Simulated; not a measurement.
# Angle-resolved view of bilayer SiS2, part 3 of 3

Wanted: the bands by layer, the work function or ionisation potential, and valence spectra of bilayer SiS2.

DFT, PBEsol, plane-wave PAW, default files, scalar-relativistic.

So far, gap on the k-mesh (eV): step 3 (relaxation) 2.98.

### Step 4. Bands by layer (continued)

Sums over each group's atoms; left-over states aren't shared out by site. Site centres, by row:

| group | element | shell | occupied states | centre of occupied part (eV) | centre up to the window's top (eV) |
| --- | --- | --- | --- | --- | --- |
| layer 1 | S | 3s | 6.864 | -10.68 | -9.381 |
| layer 1 | S | 3p | 18.02 | -2.549 | -1.412 |
| layer 2 | Si | 3s | 2.143 | -9.257 | -3.836 |
| layer 2 | Si | 3p | 4.423 | -6.438 | -1.343 |
| layer 3 | Si | 3s | 2.142 | -9.279 | -3.863 |
| layer 3 | Si | 3p | 4.439 | -6.471 | -1.377 |
| other layers | S | 3s | 20.6 | -10.69 | -9.405 |
| other layers | S | 3p | 54.06 | -2.592 | -1.477 |
| other layers | Si | 3s | 4.285 | -9.268 | -3.849 |
| other layers | Si | 3p | 8.862 | -6.454 | -1.36 |

Table of broadened DOS, unweighted empty DOS by E, zero at the valence-band maximum; read off at these points:

E (eV), broadened DOS, unweighted empty DOS (states/eV/cell) and a bar:
```
    -0.94        0.0 
    -0.74        0.0 
    -0.64        0.0 
    -0.44        0.0 
    -0.24        0.0 
    -0.04        0.0 
     0.06        0.0 
     0.26        0.0 
     0.46        0.0 
     0.56        0.0 
     0.76        0.0 
     0.96        0.0 
     1.06        0.0 
     1.26        0.0 
     1.46        0.0 
     1.66        0.0 
     1.76        0.0 
     1.96        0.0 
     2.16        0.0 
     2.26        0.0 
     2.46        0.1 
     2.66        0.4 #
     2.76        0.9 #
     2.96        2.8 #####
     3.16        5.8 ##########
     3.36        8.8 ###############
     3.46       10.1 #################
     3.66       12.3 #####################
     3.86       14.6 #########################
     3.96       15.7 ##########################
     4.16       16.5 ############################
     4.36       16.1 ###########################
     4.46       15.7 ##########################
     4.66       15.4 ##########################
     4.86       15.9 ###########################
     5.06       16.8 ############################
     5.16       17.2 #############################
     5.36       17.8 ##############################
```

The spectra weight each projected shell by its atomic cross section (Dirac–Hartree–Slater) and angular factor, for unpolarised light with the analyser at 60° from the beam. Broadening, on top of any smearing of the DOS itself: a Gaussian of 0.45 eV and a Lorentzian of 0.2 eV plus 0.05 times the binding energy (full widths), Fermi edge at 77 K. Each atom is damped by exp[−depth/(λ cos θ)], θ = 60° from the normal, λ from the universal curve. Curves are cut 10 eV under the photon energy, above any shell that the free atom's threshold puts out of reach, or at the lower edge of the window: 10.7 eV at 21.2 eV, 16.3 eV at 40.8 eV, 16.3 eV at 400 eV, 16.3 eV at 1486.7 eV and 16.3 eV at 5950 eV. Dipole terms alone, which is rough above 3 keV; no background, satellites or final-state effects.

How the area divides among the shells (%):

| shell | 21.2 eV | 40.8 eV | 400 eV | 1486.7 eV | 5950 eV |
| --- | --- | --- | --- | --- | --- |
| S 3s | 0.0 | 31.0 | 31.2 | 52.9 | 74.0 |
| S 3p | 96.8 | 47.5 | 56.1 | 34.4 | 13.3 |
| Si 3s | 0.9 | 8.9 | 6.4 | 9.6 | 11.6 |
| Si 3p | 2.3 | 12.6 | 6.3 | 3.1 | 1.0 |

Cross sections used, in Mb an electron:

| shell | 21.2 eV | 40.8 eV | 400 eV | 1486.7 eV | 5950 eV |
| --- | --- | --- | --- | --- | --- |
| S 3s | - | 0.21 | 0.013 | 9.8e-4 | 3.4e-5 |
| S 3p | 1.1 | 0.14 | 0.0092 | 2.5e-4 | 2.5e-6 |
| Si 3s | 0.13 | 0.19 | 0.0078 | 5.3e-4 | 1.6e-5 |
| Si 3p | 0.15 | 0.14 | 0.0038 | 8.8e-5 | 7.5e-7 |

Regions along c: top from 14.0 to 20.6 Å, middle from 10.3 to 14.0 Å. The top region's edge passes close to a layer, so the weights are only a guide.

States with weight above 0.08 nearest the zero at X of the zone, within the window kept, -6.0 to 6.0 eV (levels that the program groups as degenerate share a row):

| E (eV) | weight, total | weight, top | weight, middle |
| --- | --- | --- | --- |
| -1.84 | 2.00 | 0.69 | 0.62 |
| -1.74 | 2.00 | 0.63 | 0.74 |
| -1.68 | 2.00 | 0.69 | 0.61 |
| -1.44 | 2.00 | 0.60 | 0.80 |
| -0.87 | 2.00 | 0.84 | 0.32 |
| -0.78 | 2.00 | 0.57 | 0.86 |
| -0.68 | 2.00 | 0.59 | 0.83 |
| -0.63 | 2.00 | 0.78 | 0.44 |
| -0.41 | 2.00 | 0.53 | 0.93 |
| -0.31 | 2.00 | 0.71 | 0.59 |

States with weight above 0.08 nearest the zero at Y of the zone, within the window kept, -6.0 to 6.0 eV (levels that the program groups as degenerate share a row):

| E (eV) | weight, total | weight, top | weight, middle |
| --- | --- | --- | --- |
| -2.11 | 2.00 | 0.66 | 0.67 |
| -1.83 | 2.00 | 0.72 | 0.56 |
| -1.59 | 2.00 | 0.76 | 0.48 |
| -1.41 | 2.00 | 0.61 | 0.77 |
| -0.90 | 2.00 | 0.65 | 0.70 |
| -0.68 | 2.00 | 0.66 | 0.69 |
| -0.42 | 2.00 | 0.59 | 0.82 |
| -0.27 | 2.00 | 0.84 | 0.32 |
| -0.21 | 2.00 | 0.49 | 1.01 |
| -0.17 | 2.00 | 0.67 | 0.67 |

States with weight above 0.08 nearest the zero at S of the zone, within the window kept, -6.0 to 6.0 eV (levels that the program groups as degenerate share a row):

| E (eV) | weight, total | weight, top | weight, middle |
| --- | --- | --- | --- |
| -2.18 | 2.00 | 0.66 | 0.68 |
| -2.08 | 2.00 | 0.67 | 0.65 |
| -1.38 | 2.00 | 0.65 | 0.70 |
| -1.24 | 2.00 | 0.74 | 0.51 |
| -0.97 | 2.00 | 0.62 | 0.76 |
| -0.87 | 2.00 | 0.65 | 0.70 |
| -0.48 | 2.00 | 0.58 | 0.85 |
| -0.47 | 2.00 | 0.72 | 0.56 |
| -0.07 | 2.00 | 0.62 | 0.76 |
| -0.06 | 2.00 | 0.69 | 0.62 |

The largest force component on a free atom is 0.051 eV/Å, a little over the usual target of 0.03 eV/Å.

### Step 5. Before relaxation

The unrelaxed cell shows how much of the result comes from relaxation.

input.yaml

```yaml
crystal:
  lattice:
    - [7.94685621, 0.0, 0.0]
    - [0.0, 5.879571175, 0.0]
    - [0.0, 0.0, 24.2503098854]
  atoms:
    - { symbol: S, position: [0.35356499, 0.388396521, 0.690725602] }
    - { symbol: S, position: [0.14643501, 0.888396521, 0.690725602] }
    - { symbol: S, position: [0.89677765, 0.424160435, 0.685359707] }
    - { symbol: S, position: [0.60322235, 0.924160435, 0.685359707] }
    - { symbol: Si, position: [0.13546906, 0.550192094, 0.658434134] }
    - { symbol: Si, position: [0.36453094, 0.050192094, 0.658434134] }
    - { symbol: Si, position: [0.63546906, 0.887012032, 0.598516608] }
    - { symbol: Si, position: [0.86453094, 0.387012032, 0.598516608] }
    - { symbol: S, position: [0.39677765, 0.013043691, 0.571591035] }
    - { symbol: S, position: [0.10322235, 0.513043691, 0.571591035] }
    - { symbol: S, position: [0.85356499, 0.048807605, 0.56622514] }
    - { symbol: S, position: [0.64643501, 0.548807605, 0.56622514] }
    - { symbol: S, position: [0.35356499, 0.65409549, 0.43377486] }
    - { symbol: S, position: [0.14643501, 0.15409549, 0.43377486] }
    - { symbol: S, position: [0.89677765, 0.689859403, 0.428408965] }
    - { symbol: S, position: [0.60322235, 0.189859403, 0.428408965] }
    - { symbol: Si, position: [0.13546906, 0.815891063, 0.401483392] }
    - { symbol: Si, position: [0.36453094, 0.315891063, 0.401483392] }
    - { symbol: Si, position: [0.63546906, 0.152711, 0.341565866] }
    - { symbol: Si, position: [0.86453094, 0.652711, 0.341565866] }
    - { symbol: S, position: [0.39677765, 0.27874266, 0.314640293] }
    - { symbol: S, position: [0.10322235, 0.77874266, 0.314640293] }
    - { symbol: S, position: [0.85356499, 0.314506573, 0.309274398] }
    - { symbol: S, position: [0.64643501, 0.814506573, 0.309274398] }
kpoints:
  mp_grid: { grid: [4, 6, 1] }
scf:
  occupations: { method: fermi_dirac, width: 0.02 }
  n_extra_bands: 30
hamiltonian:
  xc: pbesol
  pseudopotentials: { kind: paw }
output:
  forces: true
  write_potential: true
  volumetric_format: []
  dos:
    projected:
      site_lists:
        layer_1: [2, 3, 0, 1]
        layer_2: [4, 5]
        layer_3: [6, 7]
        other_layers: [8, 9, 10, 11, 12, 13, 14, 15, 16, 17, 18, 19, 20, 21, 22, 23]
    de: 0.05
    e_range: [-30, 12]
    method: { smearing: { sigma: 0.12, scheme: gaussian } }
  eigenstates:
    kpoints:
      - [0.5, 0.0, 0.0]
      - [0.4375, 0.0, 0.0]
      - [0.375, 0.0, 0.0]
      - [0.3125, 0.0, 0.0]
      - [0.25, 0.0, 0.0]
      - [0.1875, 0.0, 0.0]
      # [... 28 more points ...]
      - [0.5, 0.1, 0.0]
      - [0.5, 0.05, 0.0]
    e_range: [-8.0, 6.0]
    unfold:
      supercell_matrix: [[1, 0, 0], [0, 1, 0], [0, 0, 1]]
      layers:
        axis: 3
        edges: [0.144328, 0.414945, 0.415045, 0.584952, 0.585052, 0.85567]
```

Run with:

```
> dft run input.yaml --threads 8 --pin off --max-ram 20480MiB --backend cpu --events-out ev --progress --plain --runs-dir out
```

Numbers of over 12 decimals in the logs are rounded to 6 here.

The log of the run:

```text
[...]
Crystal: 24 atoms, lattice volume = 1133.074 Å³
Basis set: ecut = 420 eV, 22137 PW (Γ), exchange–correlation on 108×80×360 points (8 copies of the dense FFT grid, shifted against one another)
Bands: 94, of which v1, the nominal top of the filled ones, is band 64 counted from 1 (63 counted from 0)
Symmetry: 4 space group operations
[...]
k-points: 12 of 24
[...]
SCF iter   1: F=—  HF=-19146.101815 eV  |F-HF|=—  |Δ(HF+E_count)|=         —  Δρ=2.55e-3  dr2=1.14e-1  ethr=1.77e-3  ⟨swp⟩=8.2  Hψ=6281  notcnv=0  defer=68
[...]
SCF iter   8: F=-19146.078245 eV  HF=-19146.078245 eV  |F-HF|=3.05e-9  |Δ(HF+E_count)|=   8.81e-8  Δρ=8.65e-7  dr2=1.34e-8  ethr=7.81e-11  ⟨swp⟩=22.5  Hψ=11053  notcnv=0
SCF 1 converged in 8 iterations: F = -19146.078245 eV  dr2 = 1.34e-8
[...]
WARN: The output density's exchange-correlation potential varies sharply where the density is thin. Do not read a vacuum level from v_tot or v_xc, or from such a field of the output density. On a cell that repeats whose density bears no net charge and no dipole along the vacuum's axis use v_es (v_loc + v_h of the components); under efield.dipole_correction with no amplitude use v_es + v_field, which holds any externa [...]
SCF converged after 8 iterations
Free energy (F): -19146.078245 eV
[...]
Internal energy: -19146.078245 eV  (E = F + TS)
E sigma→0 (E₀):  -19146.078245 eV
Fermi energy:    -0.174339 eV
[...]
--- Forces (eV/Å), atoms counted from 1 ---
  atom   1  S      0.11463236     0.06130421     0.10299805
  atom   2  S     -0.11463236     0.06130421     0.10299805
  atom   3  S     -0.09934195    -0.01749224     0.15962571
  atom   4  S      0.09934195    -0.01749224     0.15962571
  atom   5  Si     0.00785428    -0.03029123    -0.04738865
  atom   6  Si    -0.00785428    -0.03029123    -0.04738865
  atom   7  Si     0.00486415     0.03813997     0.05640493
  atom   8  Si    -0.00486415     0.03813997     0.05640493
  atom   9  S     -0.09971135     0.01152449    -0.18068835
  atom  10  S      0.09971135     0.01152449    -0.18068835
  atom  11  S      0.12219701    -0.06323705    -0.09854409
  atom  12  S     -0.12219701    -0.06323705    -0.09854409
  atom  13  S      0.12219701     0.06323705     0.09854409
  atom  14  S     -0.12219701     0.06323705     0.09854409
  atom  15  S     -0.09971135    -0.01152449     0.18068835
  atom  16  S      0.09971135    -0.01152449     0.18068835
  atom  17  Si     0.00486415    -0.03813997    -0.05640493
  atom  18  Si    -0.00486415    -0.03813997    -0.05640493
  atom  19  Si     0.00785428     0.03029123     0.04738865
  atom  20  Si    -0.00785428     0.03029123     0.04738865
  atom  21  S     -0.09934195     0.01749224    -0.15962571
  atom  22  S      0.09934195     0.01749224    -0.15962571
  atom  23  S      0.11463236    -0.06130421    -0.10299805
  atom  24  S     -0.11463236    -0.06130421    -0.10299805
  max |Σ_I F_I| component: 2.78e-17 eV/Å
--- Band table (eV; the first three rows and the last of 12) ---
  k-point 0: bands = [... 60 lower, -2.1315, -2.1298, -2.0210, -2.0171, 1.4894, 1.6596, 2.0255, 2.1263, ... 26 higher]
  k-point 1: bands = [... 60 lower, -2.1682, -2.1285, -2.1081, -2.0778, 1.5291, 1.6949, 2.0320, 2.0533, ... 26 higher]
  k-point 2: bands = [... 60 lower, -2.1508, -2.1356, -2.0993, -2.0045, 1.5511, 1.6078, 1.6086, 1.7924, ... 26 higher]
  k-point 11: bands = [... 60 lower, -1.8774, -1.8774, -1.8493, -1.8493, 2.0626, 2.0626, 2.2036, 2.2036, ... 26 higher]
```

Wall time 38 s (8 threads of AMD EPYC 7B13 (Zen 3), shared host); peak memory 5.7 GiB; 5 min of CPU time.

This step gave:

| Property | Result |
| --- | --- |
| free energy | -19146.0782 eV |
| Fermi energy | -0.1743 eV |
| gap on the k-mesh | 3.325 eV |
| share of occupied states in no projected shell | 0.0162 of the occupied states in the window |
| ionisation potential, upper face | 6.565 eV |
| upper vacuum level less the lowest empty level (Kohn–Sham affinity) | 3.291 eV |
| ionisation potential, lower face | 6.565 eV |
| gap on the path | 3.274 eV |

A(k,E), total over k along the path and E. Zero: valence-band maximum.

Values in eV⁻¹, 12 rows by 16 columns, each cell a mean:
```
10.6  9.6  9.5 10.2  9.9  9.9 10.1  9.1  8.8  8.5  8.6  8.1  8.0  7.0  9.4 11.2
 7.7  8.0  7.6  7.2  7.2  6.3  6.1  6.3  6.1  6.8  8.2 10.7 10.0  9.4  8.4  7.4
 1.2  2.0  2.3  2.5  2.5  3.7  4.7  5.4  5.4  5.3  3.5  1.0  1.4  1.3  0.9  1.0
 0.1  0.1  0.1  0.2  0.2  0.2  0.2  0.2  0.2  0.2  0.1  0.1  0.1  0.1  0.1  0.1
 0.1  0.1  0.1  0.1  0.1  0.1  0.1  0.2  0.2  0.2  0.2  0.2  0.2  0.1  0.1  0.1
 1.1  1.0  1.0  1.2  1.0  0.8  1.1  1.6  2.0  2.7  3.5  4.1  4.2  3.2  2.1  1.2
11.1 12.4 12.7 12.1 13.0 12.9 11.4 10.4 10.1  9.7  8.8  9.2  9.1  8.8  9.6 10.7
10.8 10.3  9.9  9.7  9.7  8.6  9.5 10.3 10.3  9.3  8.9  8.4 10.5 11.4 11.9 11.2
 4.4  4.4  4.3  4.2  4.5  5.6  7.3  7.1  6.4  6.3  6.6  6.1  4.7  4.4  4.1  4.2
 8.1  7.5  6.6  6.6  7.5  7.3  6.4  6.2  6.8  8.0  8.2  7.5  7.9  7.9  7.5  8.1
 5.9  5.5  6.2  6.0  5.0  4.1  4.1  3.9  3.6  3.4  3.4  3.6  3.9  4.2  5.2  5.9
 2.1  2.8  3.3  3.1  3.5  3.9  3.4  3.7  4.3  3.6  3.9  4.3  3.8  3.9  3.1  2.1
```
Columns: k along the path (Å⁻¹) from 0 to 1.86; rows upwards: E (eV) from -6.03 to 5.78.

Peaks of A(k,E) at the labelled points: for each region the eleven nearest the zero at most, each over 6 % of that point's highest, and the highest may be left out; weight and spread sum the levels within three half widths or 0.3 eV, so near peaks share levels. Peaks of the spectral function, the first 40 of 132 rows:

| point | weight on | E (eV) | A (1/eV) | weight near the peak | rms spread of levels (eV) |
| --- | --- | --- | --- | --- | --- |
| X | total | -3.79 | 19.81 | 4 | 0.029 |
| X | total | -3.43 | 24.15 | 4 | 0.013 |
| X | total | -2.77 | 16.5 | 4 | 0.043 |
| X | total | -2.69 | 16.23 | 4 | 0.043 |
| X | total | -1.87 | 14.41 | 4 | 0.097 |
| X | total | -1.67 | 16.18 | 8 | 0.166 |
| X | total | -1.53 | 18.48 | 10 | 0.145 |
| X | total | -1.41 | 22.93 | 10 | 0.145 |
| X | total | -1.25 | 16.74 | 8 | 0.103 |
| X | total | -0.67 | 32.91 | 8 | 0.05 |
| X | total | -0.21 | 22.61 | 4 | 0.02 |
| X | top | -3.81 | 6.735 | 1.358 | 0.029 |
| X | top | -3.43 | 8.512 | 1.407 | 0.013 |
| X | top | -2.77 | 5.532 | 1.365 | 0.043 |
| X | top | -2.69 | 5.652 | 1.365 | 0.043 |
| X | top | -1.87 | 4.814 | 1.329 | 0.097 |
| X | top | -1.67 | 5.382 | 2.738 | 0.166 |
| X | top | -1.53 | 6.374 | 3.288 | 0.144 |
| X | top | -1.41 | 7.577 | 3.288 | 0.144 |
| X | top | -1.25 | 5.33 | 2.627 | 0.104 |
| X | top | -0.67 | 11.2 | 2.682 | 0.049 |
| X | top | -0.21 | 7.337 | 1.295 | 0.02 |
| X | middle | -3.79 | 6.341 | 1.281 | 0.029 |
| X | middle | -3.45 | 7.124 | 1.184 | 0.013 |
| X | middle | -2.77 | 5.429 | 1.267 | 0.043 |
| X | middle | -2.71 | 4.932 | 1.267 | 0.043 |
| X | middle | -1.87 | 4.777 | 1.34 | 0.097 |
| X | middle | -1.67 | 5.413 | 2.52 | 0.165 |
| X | middle | -1.53 | 5.722 | 3.418 | 0.147 |
| X | middle | -1.37 | 8.223 | 2.741 | 0.101 |
| X | middle | -1.25 | 6.072 | 2.741 | 0.101 |
| X | middle | -0.67 | 10.48 | 2.631 | 0.052 |
| X | middle | -0.21 | 7.917 | 1.407 | 0.02 |
| Γ | total | -2.35 | 13.81 | 4 | 0.105 |
| Γ | total | -2.19 | 10.89 | 7 | 0.137 |
| Γ | total | -2.03 | 20.92 | 7 | 0.144 |
| Γ | total | -1.83 | 11.31 | 8 | 0.171 |
| Γ | total | -1.71 | 13.59 | 7 | 0.193 |
| Γ | total | -1.43 | 14.98 | 5 | 0.143 |
| Γ | total | -1.31 | 9.131 | 3 | 0.061 |

This run's widths, added to any smearing of the DOS itself: Gaussian 0.6 eV, Lorentzian 0.2 eV plus 0.05 an eV of depth. Intensity against binding energy, zero at the valence-band maximum; values in % of the maximum within 13 eV:

| binding energy (eV) | 21.2 eV | 40.8 eV | 1486.7 eV | 2150 eV | 5950 eV |
| --- | --- | --- | --- | --- | --- |
| -1 | 3.45 | 3.68 | 2.24 | 1.72 | 0.927 |
| 0 | 61.1 | 55.5 | 32.6 | 23.5 | 9.68 |
| 1 | 76.2 | 73.8 | 43.5 | 32.1 | 14.8 |
| 2 | 68.5 | 78.2 | 45.9 | 35.5 | 19.7 |
| 3 | 34.3 | 47.9 | 25.4 | 19.9 | 11.6 |
| 4 | 41.2 | 65.8 | 34.3 | 27.5 | 17.3 |
| 5 | 17.3 | 37.8 | 26.4 | 23.8 | 19.5 |
| 6 | 12.1 | 32.3 | 24.2 | 22.3 | 19.3 |
| 7 | 11.1 | 31.8 | 22.3 | 20.5 | 17.5 |
| 8 | 4.45 | 13.9 | 9.77 | 9.06 | 7.82 |
| 9 | 1.03 | 5.91 | 5.06 | 4.89 | 4.61 |
| 10 | 0.538 | 9.38 | 8.98 | 8.89 | 8.75 |
| 11 | - | 40.5 | 40.6 | 40.6 | 40.5 |
| 12 | - | 94.5 | 93.9 | 93.8 | 93.7 |
| 13 | - | 49.1 | 46.6 | 46.4 | 45.8 |
| 14 | - | 41.0 | 38.0 | 37.7 | 37.0 |
| 15 | - | 10.2 | 9.54 | 9.46 | 9.28 |
| 16 | - | - | - | - | - |

The planar mean, electrostatic potential oscillates, so the rows of the table below give means over windows of 1 Å about each position, cut where the curve ends. Its maxima inside the range that stand out by 2 % of the span (Å: eV): 9.0: 0.696, 12.1: 6.21, 15.2: 0.696. Its minima: 7.9: -6.43, 10.1: -6.48, 14.1: -6.48, 16.3: -6.43.

From the valence-band maximum. Planar mean, electrostatic potential against z; means over each step:

z (Å), planar mean, electrostatic potential (eV) and a bar from the least value:
```
        0       6.56 ##############################
        1       6.56 ##############################
        2       6.56 ##############################
        3       6.56 ##############################
        4       6.56 ##############################
        5       6.55 ##############################
        6       6.12 #############################
        7       0.19 ##############
        8      -5.03 #
        9      -0.33 #############
       10      -4.98 #
       11       0.01 #############
       12       5.93 ############################
       13       2.38 ###################
       14      -5.25 
       15      -0.79 ###########
       16      -3.93 ###
       17      -2.27 ########
       18       5.59 ############################
       19       6.52 ##############################
       20       6.56 ##############################
       21       6.56 ##############################
       22       6.56 ##############################
       23       6.56 ##############################
       24       6.56 ##############################
```

Spectra as before, but with a recipe of its own (widths, and in some runs the light), which changes peak heights and what is resolved: Gaussian 0.6 eV, Lorentzian 0.2 eV plus 0.05 times the binding energy, unpolarised light, analyser at 90°, emission 0° from the normal, Fermi edge at 300 K; some photon energies differ too.

Levels are drawn here with a half width of 0.05 eV, so heights of A(k,E) don't compare between steps with other widths.

Side by side:

| quantity | this run | base run | difference |
| --- | --- | --- | --- |
| ionisation potential, upper face (eV) | 6.5649 | 6.3897 | 0.175 |
| upper vacuum level less the lowest empty level (Kohn–Sham affinity) (eV) | 3.2909 | 3.4584 | -0.168 |
| gap on the k-mesh (eV) | 3.3253 | 2.9312 | 0.394 |

The two runs differ clearly in the gap on the k-mesh: 3.33 eV against 2.93 eV.

### Step 6. Results

| Item | Value |
| --- | --- |
| ionisation potential | 6.39 eV |
| electron affinity (Kohn–Sham) | 3.46 eV |

The valence top of bilayer SiS2 lies 6.39 eV below the vacuum and the lowest empty level 3.46 eV. At 21.2 eV the valence spectrum has its highest listed peaks within 10.2 eV at 0.5 eV (S 3p), 1.9 eV (S 3p) and 3.7 eV (S 3p). At 1486.7 eV the valence spectrum has its highest listed peaks within 13 eV at 0.5 eV (S 3p), 2.0 eV (S 3p), 3.9 eV (S 3p), 5.7 eV (S 3s) and 12.0 eV (S 3s). The shell named is the one with most of the intensity, cross sections included, not always the one with most states there. In the main run, from 1486.7 eV towards hard X-rays the S 3s share grows by 21 points, as its cross section falls more slowly with photon energy than those of the shells it gains on. With the starting cell and positions, the ionisation potential moves from 6.39 to 6.56 eV. The structure comes from a computed Materials Project entry, not from a measurement. Where the k-mesh misses a band edge that the path finds, ionisation potential and affinity are moved to the path's edges (step: before relaxation). The affinity uses the Kohn–Sham gap, which is too small, so the true affinity is lower and the true ionisation potential usually higher.

[Logs are printed without paths, hosts, clocks, repeated set-up lines and the standing remarks that a program may print on its own settings, such as how far it seeks lower states.]

[Hosts, paths, dates, database ids (printed as entryN), source tags and the programs' standing remarks are cut or masked in the printed files.]

[Maps of the electrostatic potential energy from the program leave out the sawtooth potential of an applied field or a dipole correction, so their vacuum need not be flat; work functions include it.]
